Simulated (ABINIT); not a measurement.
# CaF2 (Fluorite): G0W0 with ABINIT, start to end, part 2 of 2

How does a plane-wave GW calculation on CaF2 (Fluorite) run from the first input to the gap?

ABINIT 10.8.3; PBE and many-body steps on it, plane waves. Known limits of the many-body steps: not at the basis limit; coarse k mesh.

So far. Step 2 (Ground state): The gap is indirect, with the least direct gap 0.25 eV higher. Step 3 (Bands along the symmetry lines): The gap is 7.332 eV, as in the run before at this level.

### Step 4. Empty states on the mesh, 4×4×4 mesh, 86 bands

Level of this step: DFT, PBE, plane waves, norm-conserving pseudopotentials (ABINIT).

The sums over transitions need many empty states on a uniform mesh; this step solves for them.

File run.abi:

```
acell 3*1.0 Angstrom
rprim 
  0.000000000000 2.731000000000 2.731000000000
  2.731000000000 0.000000000000 2.731000000000
  2.731000000000 2.731000000000 -0.000000000000
ntypat 2
znucl 20 9
natom 3
typat 1 2 2
xred 
  0.000000000000 0.000000000000 0.000000000000
  0.250000000000 0.250000000000 0.250000000000
  0.750000000000 0.750000000000 0.750000000000
pp_dirpath "pseudos"
pseudos "Ca.upf, F.upf"
ecut 36
ngkpt 4 4 4
nshiftk 1
shiftk 0 0 0
kptopt 1
chksymbreak 0
irdden 1
istwfk *1
nband 86
prtvol 0
optdriver 6
gwr_task "HDIAGO"
paral_kgb 0
occopt 1
indata_prefix "in"
outdata_prefix "out"
tmpdata_prefix "tmp"
```

Command:

```sh
OMP_NUM_THREADS=1 mpirun -n 4 abinit run.abi > log
```

Numbers of over 12 decimals in the logs are rounded to 6 here.

The program printed:

```text
[banner, memory and clock lines left out]
.Version 10.8.3 of ABINIT. v10.8.2 released Aug 2026.

 Symmetries : space group Fm -3 m (#225); Bravais cF (face-center cubic)
[... echo of the input left out ...]
== DATASET  1 ==================================================================
-   mpi_nproc: 4, omp_nthreads: 1 (-1 if OMP is not activated)

--- !DatasetInfo
iteration_state: {dtset: 1, }
dimensions: {natom: 3, nkpt: 8, mband: 86, nsppol: 1, nspinor: 1, nspden: 1, mpw: 2874, }
cutoff_energies: {ecut:  36.0, pawecutdg:  -1.0, }
electrons: {nelect:   2.40000000E+01, charge:   0.00000000E+00, occopt:   1.00000000E+00, tsmear:   1.00000000E-02, }

.Using double precision arithmetic; gwpc =  8

- Reading GS density from: in_DEN

--- Pseudopotential description ------------------------------------------------
- Ca Generated using ONCVPSP code by D. R. Hamann
- 20.00000  10.00000  171031                  znucl, zion, pspdat
12 -101130 2 -1 1766                          pspcod,pspxc,lmax,lloc,mmax
     nproj     2     2     2
  pspatm : epsatm=   12.33471919
         --- l  ekb(1:nproj) -->
             0   10.063789    0.972391
             1    3.049878    0.471799
             2   -3.406671   -1.078890
 pspatm: atomic psp has been read  and splines computed

- F Generated using ONCVPSP code by D. R. Hamann
-  9.00000   7.00000  171031                  znucl, zion, pspdat
12 -101130 2 -1 832                           pspcod,pspxc,lmax,lloc,mmax
     nproj     2     2     1
  pspatm : epsatm=    4.87625608
         --- l  ekb(1:nproj) -->
             0    6.519403    1.070094
             1   -3.955629   -1.291931
             2   -2.441503
 pspatm: atomic psp has been read  and splines computed

   5.30093553E+02                                ecore*ucvol(ha*bohr**3)

 Total charge density [el/Bohr^3]
)     Maximum=    1.4530E+00  at reduced coord.    0.7500    0.7750    0.8000
)     Minimum=    9.0567E-04  at reduced coord.    0.5000    0.5000    0.5000
   Integrated=    2.4000E+01

 === KS gaps after direct diagonalization ===
 Indirect band gap semiconductor
 Fundamental gap:     7.332 (eV)
   VBM:     1.210 (eV) at k: [ 5.0000E-01,  5.0000E-01,  0.0000E+00]
   CBM:     8.542 (eV) at k: [ 0.0000E+00,  0.0000E+00,  0.0000E+00]
 Direct gap:         7.585 (eV) at k: [ 0.0000E+00,  0.0000E+00,  0.0000E+00]

== END DATASET(S) ==============================================================

 -outvars: echo values of variables after computation  --------
           etotal      0.0000000000E+00
            nband          86
             nkpt           8
          spgroup         225
 [... the other variables as echoed above ...]

 Calculation completed.
```

The job ended after 37 s (4 MPI ranks of Arm Neoverse V1, shared host; peak memory 2 GiB).

This step gave:

* gap: 7.332 eV
* k of the valence top: 0.5, 0.5, 0
* k of the conduction bottom: 0, 0, 0
* least direct gap: 7.585 eV
* k points computed: 8
* lowest point of the top converged band, above the valence top: 73.7226 eV

On this mesh the gap is 7.332 eV.

### Step 5. Screening, 4×4×4 mesh, 78 bands, screening to 136.1 eV

The RPA dielectric matrix is built and inverted for each q.

This step: RPA screening on PBE, plane waves, norm-conserving pseudopotentials.

run.abi, as its differences from that of step 4:

```diff
@@ -21,10 +21,11 @@
 chksymbreak 0
-irdden 1
 istwfk *1
-nband 86
-prtvol 0
-optdriver 6
-gwr_task "HDIAGO"
-paral_kgb 0
 occopt 1
+irdwfk 1
+optdriver 3
+nband 78
+ecuteps 5
+inclvkb 2
+awtr 1
+symchi 1
 indata_prefix "in"
```

The program printed:

```text
.Version 10.8.3 of ABINIT. v10.8.2 released Aug 2026.

 Symmetries : space group Fm -3 m (#225); Bravais cF (face-center cubic)
[... echo of the input left out ...]
== DATASET  1 ==================================================================
-   mpi_nproc: 4, omp_nthreads: 1 (-1 if OMP is not activated)

--- !DatasetInfo
iteration_state: {dtset: 1, }
dimensions: {natom: 3, nkpt: 8, mband: 78, nsppol: 1, nspinor: 1, nspden: 1, mpw: 2874, }
cutoff_energies: {ecut:  36.0, pawecutdg:  -1.0, }
electrons: {nelect:   2.40000000E+01, charge:   0.00000000E+00, occopt:   1.00000000E+00, tsmear:   1.00000000E-02, }

 SCREENING: Calculation of the susceptibility and dielectric matrices

 Based on a program developped by R.W. Godby, V. Olevano, G. Onida, and L. Reining.
 Incorporated in ABINIT by V. Olevano, G.-M. Rignanese, and M. Torrent.
.Using double precision arithmetic ; gwpc =  8

[... cell and pseudopotentials left out ...]
--------------------------------------------------------------------------------

 ==== K-mesh for the wavefunctions ====
 Number of points in the irreducible wedge :     8
[... list of points left out ...]
 Together with 48 symmetry operations and time-reversal symmetry
 yields    64 points in the full Brillouin Zone.

 ==== Q-mesh for the screening function ====
 Number of points in the irreducible wedge :     8
[... list of points left out ...]
 Together with 48 symmetry operations and time-reversal symmetry
 yields    64 points in the full Brillouin Zone.

 setmesh: FFT mesh size selected  =    27x   27x   27
          total number of points  =        19683

 vcoul_init : cutoff-mode = AUXILIARY_FUNCTION
 q-points for optical limit:   1
     1)      0.000010    0.000020    0.000030

- screening: taking advantage of time-reversal symmetry
- Maximum band index for partially occupied states nbvw = 12
- Remaining bands to be divided among processors   nbcw = 66
- Number of bands treated by each node ~16

 Number of electrons calculated from density =   24.0000; Expected =   24.0000
 average of density, n =  0.087301
 r_s =    1.3984
 omega_plasma =   28.5013 [eV]

 calculating chi0 at frequencies [eV] :
  1    0.000000E+00    0.000000E+00
  2    0.000000E+00    2.850135E+01

--------------------------------------------------------------------------------
  q-point number  1        q = ( 0.000000, 0.000000, 0.000000) [r.l.u.]
--------------------------------------------------------------------------------
[... chi0 elements left out ...]
 For q-point:  0.000010 0.000020 0.000030
  dielectric constant =   2.1787
  dielectric constant without local fields =   2.3551

  Average fulfillment of the sum rule on Im[epsilon] for q-point    1 :     54.89  [%]
[... wings left out ...]
  q-point number  2        q = ( 0.250000, 0.000000, 0.000000) [r.l.u.]
--------------------------------------------------------------------------------
[... chi0 elements left out ...]
  Average fulfillment of the sum rule on Im[epsilon] for q-point    2 :     66.72  [%]

 [... 6 further q-points ...]
```

The job ended after 16 s (4 MPI ranks; peak memory 0.65 GiB).

This step gave:

* ε∞ with local fields, on this mesh, along the program's q direction: 2.179
* the same without local fields: 2.355
* plasma frequency: 28.50 eV
* plane waves in the screening matrix: 137

Local fields lower ε∞ by 7 %. On a Γ-centred mesh this coarse the value itself is usually too large, while a short band sum pulls it down.

### Step 6. Self-energy, 4×4×4 mesh, 78 bands, screening to 136.1 eV

The self-energy is evaluated for the states that the input lists, and the levels follow from it, in one-shot runs by the linearised quasiparticle equation.

This step: G0W0 on PBE, plane waves, norm-conserving pseudopotentials.

run.abi, as its differences from that of step 5:

```diff
@@ -24,8 +24,17 @@
 irdwfk 1
-optdriver 3
+optdriver 4
 nband 78
+gwcalctyp 0
+ecutsigx 36
+symsigma 1
+nkptgw 2
+kptgw 
+  0.5000000000 0.5000000000 0.0000000000
+  0.0000000000 0.0000000000 0.0000000000
+bdgw 
+  10 14
+  10 15
 ecuteps 5
-inclvkb 2
-awtr 1
-symchi 1
+irdscr 1
+ppmodel 1
 indata_prefix "in"
```

The program printed:

```text
.Version 10.8.3 of ABINIT. v10.8.2 released Aug 2026.

 Symmetries : space group Fm -3 m (#225); Bravais cF (face-center cubic)
[... echo of the input left out ...]
== DATASET  1 ==================================================================
-   mpi_nproc: 4, omp_nthreads: 1 (-1 if OMP is not activated)

--- !DatasetInfo
iteration_state: {dtset: 1, }
dimensions: {natom: 3, nkpt: 8, mband: 78, nsppol: 1, nspinor: 1, nspden: 1, mpw: 2874, }
cutoff_energies: {ecut:  36.0, pawecutdg:  -1.0, }
electrons: {nelect:   2.40000000E+01, charge:   0.00000000E+00, occopt:   1.00000000E+00, tsmear:   1.00000000E-02, }

 SIGMA: Calculation of the GW corrections

 Based on a program developped by R.W. Godby, V. Olevano, G. Onida, and L. Reining.
 Incorporated in ABINIT by V. Olevano, G.-M. Rignanese, and M. Torrent.
.Using double precision arithmetic ; gwpc =  8

[... cell and pseudopotentials left out ...]
--------------------------------------------------------------------------------

 ==== K-mesh for the wavefunctions ====
 Number of points in the irreducible wedge :     8
[... list of points left out ...]
 Together with 48 symmetry operations and time-reversal symmetry
 yields    64 points in the full Brillouin Zone.

 ==== Q-mesh for screening function ====
 Number of points in the irreducible wedge :     8
[... list of points left out ...]
 Together with 48 symmetry operations and time-reversal symmetry
 yields    64 points in the full Brillouin Zone.

 vcoul_init : cutoff-mode = AUXILIARY_FUNCTION
 q-points for optical limit:   1
     1)      0.000010    0.000020    0.000030
 setmesh: FFT mesh size selected  =    40x   40x   40
          total number of points  =        64000

 Number of electrons calculated from density =   24.0000; Expected =   24.0000
 average of density, n =  0.087301
 r_s =    1.3984
 omega_plasma =   28.5013 [eV]

 === KS Band Gaps ===
  >>>> For spin  1
   Minimum direct gap =   7.5850 [eV], located at k-point      :   0.0000  0.0000  0.0000
   Fundamental gap    =   7.3322 [eV], Top of valence bands at :   0.5000  0.5000  0.0000
                                       Bottom of conduction at :   0.0000  0.0000  0.0000
 SIGMA fundamental parameters:
 PLASMON POLE MODEL  1
 number of plane-waves for SigmaX                 2741
 number of plane-waves for SigmaC and W            137
 number of plane-waves for wavefunctions          2741
 number of bands                                    78
 number of independent spin polarizations            1
 number of spinorial components                      1
 number of k-points in IBZ                           8
 number of q-points in IBZ                           8
 number of symmetry operations                      48
 number of k-points in BZ                           64
 number of q-points in BZ                           64
 number of frequencies for dSigma/dE                 9
 frequency step for dSigma/dE [eV]                0.25
 number of omega for Sigma on real axis              0
 max omega for Sigma on real axis  [eV]           0.00
 zcut for avoiding poles [eV]                     0.10

 EPSILON^-1 parameters (SCR file):
 dimension of the eps^-1 matrix on file            137
 dimension of the eps^-1 matrix used               137
 number of plane-waves for wavefunctions          2741
 number of bands                                    78
 number of q-points in IBZ                           8
 number of frequencies                               2
 number of real frequencies                          1
 number of imag frequencies                          1

 matrix elements of self-energy operator (all in [eV])

 Perturbative Calculation

--- !SelfEnergy_ee
iteration_state: {dtset: 1, }
kpoint     : [   0.500,    0.500,    0.000, ]
spin       : 1
KS_gap     :    8.145
QP_gap     :   12.556
Delta_QP_KS:    4.411
data: !SigmaeeData |
     Band     E0 <VxcDFT>   SigX SigC(E0)      Z dSigC/dE  Sig(E)    E-E0       E
       10   0.851 -22.573 -30.056   5.074   0.819  -0.221 -24.546  -1.973  -1.122
       11   0.851 -22.573 -30.056   5.074   0.819  -0.221 -24.546  -1.973  -1.122
       12   1.210 -23.182 -30.691   5.162   0.819  -0.222 -25.104  -1.922  -0.712
       13   9.354 -13.312  -7.380  -3.099   0.879  -0.138 -10.822   2.490  11.844
       14  10.751 -15.901  -8.397  -3.635   0.875  -0.143 -12.515   3.386  14.137

--- !SelfEnergy_ee
iteration_state: {dtset: 1, }
kpoint     : [   0.000,    0.000,    0.000, ]
spin       : 1
KS_gap     :    7.585
QP_gap     :   10.560
Delta_QP_KS:    2.975
data: !SigmaeeData |
     Band     E0 <VxcDFT>   SigX SigC(E0)      Z dSigC/dE  Sig(E)    E-E0       E
       10   0.957 -22.744 -30.279   5.103   0.819  -0.221 -24.736  -1.993  -1.036
       11   0.957 -22.744 -30.279   5.103   0.819  -0.221 -24.736  -1.993  -1.036
       12   0.957 -22.744 -30.279   5.103   0.819  -0.221 -24.736  -1.993  -1.036
       13   8.542  -9.286  -5.096  -3.089   0.892  -0.121  -8.304   0.982   9.524
       14  10.399 -14.763  -7.258  -3.683   0.876  -0.141 -11.413   3.350  13.749
       15  10.399 -14.763  -7.258  -3.683   0.876  -0.141 -11.413   3.350  13.749

== END DATASET(S) ==============================================================
================================================================================

 -outvars: echo values of variables after computation  --------
           etotal      0.0000000000E+00
            nband          78
             nkpt           8
          spgroup         225
 [... the other variables as echoed above ...]

 Calculation completed.
```

Run time: 5.2 s. Hardware: 4 MPI ranks; peak memory 0.59 GiB; 20 s of CPU time.

Numbers from this step:

```
G0W0 gap on the points computed              : 10.24 eV
starting gap on the mesh                     : 7.332 eV
k of the valence top                         : 0.5, 0.5, 0
k of the conduction bottom                   : 0, 0, 0
Z at the valence top                         : 0.819
Z at the conduction bottom                   : 0.892
least direct G0W0 gap on the computed points : 10.56 eV
```

The gap on the mesh goes from 7.33 eV to 10.24 eV, a correction of +2.90 eV.

Limits: finite bands, cutoff and mesh; coarse k mesh. v1 is the top filled band, c1 the lowest empty one. Levels before and after the correction, in eV, zero at the valence-band top of each column:

|  | conduction bottom | valence top |
| --- | --- | --- |
| Kohn-Sham | 7.33 | 0.00 |
| G0W0 | 10.24 | 0.00 |

```
                       level  energy (eV)
Kohn-Sham  (0.5 0.5 0) v3-v2       -0.358
Kohn-Sham     (0.5 0.5 0) v1        0.000
Kohn-Sham     (0.5 0.5 0) c1        8.145
Kohn-Sham     (0.5 0.5 0) c2        9.541
Kohn-Sham            Γ v3-v1       -0.253
Kohn-Sham               Γ c1        7.332
Kohn-Sham            Γ c2-c3        9.190
     G0W0  (0.5 0.5 0) v3-v2       -0.410
     G0W0     (0.5 0.5 0) v1        0.000
     G0W0     (0.5 0.5 0) c1       12.556
     G0W0     (0.5 0.5 0) c2       14.849
     G0W0            Γ v3-v1       -0.324
     G0W0               Γ c1       10.236
     G0W0            Γ c2-c3       14.461
```

### Step 7. Where the time went

Times are wall times on 4 MPI ranks of Arm Neoverse V1, shared host, good to a factor of about two.

```csv
step,time,share,memory (GiB)
ground state,9.3 s,12 %,0.29
bands along the symmetry lines,13 s,17 %,0.28
empty states on the mesh,37 s,46 %,2.0
screening,16 s,20 %,0.65
self-energy,5.2 s,6 %,0.59
```

### Step 8. Results

| Property | Result |
| --- | --- |
| PBE gap | 7.33 eV, indirect |
| G0W0 gap on the mesh | 10.24 eV |
| GW settings | 4×4×4 mesh, 78 bands, screening to 136.1 eV, Godby-Needs plasmon pole |
| known limits | not at the basis limit; coarse k mesh |

**Reading.** G0W0 moves the gap on the mesh from 7.33 eV to 10.24 eV (+2.90 eV), with Z of 0.82 and 0.89 at the edges. Local fields lower the RPA ε∞ on this mesh from 2.36 to 2.18; a Γ-centred mesh this coarse tends to raise both, most where the direct gap is narrow, while a short band sum lowers them. Only 2 of the mesh's irreducible points were corrected, so a valley elsewhere could overtake. The dearest step here is «empty states on the mesh». Bands and cutoff are finite, so the gap is not at the basis limit. The miss can reach some tenths of an eV and take either sign; the mesh is an error of its own. In the G0W0 run levels were corrected at 2 k points alone, so a gap called «on the mesh» is the least over those, and an edge elsewhere would be missed. The 4×4×4 mesh is coarse for this cell, which bears on the long-range parts of exchange and screening.

[Paths, hosts, dates, memory and timing lines, banners, echoed tables and standing remarks are left out of the program output.]

[Logs are printed without paths, hosts, clocks, repeated set-up lines and the standing remarks that a program may print on its own settings, such as how far it seeks lower states.]

[Runs of the session that timed out or met a known fault of the program may be left out.]

[Hosts, paths, dates, database ids (printed as entryN), source tags and the programs' standing remarks are cut or masked in the printed files.]

[G0W0 gaps are taken among the corrected bands and points alone; a level outside them can change the order at an edge.]

[Where the unnamed code stands beside ABINIT at settings called matched, ABINIT's density can come from a denser mesh and the files from another edition; pairs whose starting gaps differed by over 0.03 eV were left out, so agreement reads better than it is.]
